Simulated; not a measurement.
# CaO (Lime): lattice thermal conductivity against temperature, fitted and tested on a withheld row

System: CaO (Lime), 1 Ca and 1 O in the cell, space group Fm-3m. Cell as run: a = 3.391, b = 3.391, c = 3.391 Å, angles 60.0, 60.0, 60.0°, 2 atoms. From the study “Phonon transport in CaO (Lime, Fm-3m)”.

Method: DFT r2SCAN, scalar-relativistic, plane waves, PAW; PAW set soft_1. Settings shared by all rows: cutoff 500 eV, 12×12×12 k-mesh, fixed occupations, search for lower states off, third order supercell 3×3×3, pair cutoff 4.303 Å, distances inside cutoff 3, atoms in the supercell 54, q-mesh of the transport sums 23×23×23, isotopes natural, dipole term asked on, 6×6×6 q-mesh, PAW set soft 1. The program's warnings: rigid motions undeclared. A measured thermal conductivity near room temperature is 27 W/m/K (arXiv:1611.05714); the calculated 30.1 W/m/K differs by +12 %. Four-phonon, defect and boundary scattering, which are left out, would lower the calculated value; thermal expansion is left out too. The conductivities include the coherence part between close branches; the shares for grains, isotopes, branches and paths are of the relaxation-time populations alone. Cubic couplings among atoms farther apart than the pair cutoff are dropped, and neither the cutoff nor the q-mesh was shown to be converged here.

Computed values, one withheld:

| temperature (K) | lattice thermal conductivity (W/m/K) |
| --- | --- |
| 100 | 117.5 |
| 150 | 64.9 |
| 200 | 46.2 |
| 300 | ? |
| 400 | 22.6 |
| 500 | 18.1 |
| 600 | 15.2 |
| 800 | 11.5 |

**Question.** Fit the rows given and predict the lattice thermal conductivity at temperature = 300 K.

**Law.** When phonons scatter mainly on other phonons, their number grows with T and κ falls roughly as 1/T at high temperature, a straight line of ln κ against ln T. Only rows from 300 K up are used. In symbols, ln κ = c0 + c1 ln T, with lattice thermal conductivity in W/m/K.

**Fit.** Least squares on 4 rows: the means are 6.3219 for ln T and 2.79435 for ln κ; the sums about the means are Sxx = 0.257854 and Sxy = -0.250965. So c1 = Sxy/Sxx = -0.97328 and c0 = 2.79435 − c1 × 6.3219 = 8.9473.

| temperature (K) | ln T | ln κ | computed | fit | computed − fit |
| --- | --- | --- | --- | --- | --- |
| 400 | 5.9915 | 3.1179 | 22.6 | 22.55 | 0.05 |
| 500 | 6.2146 | 2.8959 | 18.1 | 18.15 | -0.05 |
| 600 | 6.3969 | 2.7213 | 15.2 | 15.20 | 0.00 |
| 800 | 6.6846 | 2.4423 | 11.5 | 11.49 | 0.01 |

The exponent is c1 = -0.973, against −1 for the simple law.

**Prediction.** At temperature = 300 K, ln T = 5.7038, the fit gives ln κ = 3.3959, so the law predicts 29.84 W/m/K. The computed value is 30.1 W/m/K, 0.26 above the prediction (0.9 % of it). The row lies beyond the fitted rows, so this is an extrapolation.

The run (finite-displacement phonons and thermal conductivity, r2SCAN, CaO, 2 atoms in the unit cell, k-mesh 12×12×12, cutoff 500 eV, q-mesh 6×6×6, third-order supercell 3×3×3, dense mesh 23×23×23) took 14 min on 1 × NVIDIA GB200 (shared by up to 2 runs) with 18 threads of Arm Neoverse V2, shared host.

[Hosts, paths, dates, database ids (printed as entryN), source tags and the programs' standing remarks are cut or masked in the printed files.]

[A step with changed settings may run another functional than the one named; its input shows which.]
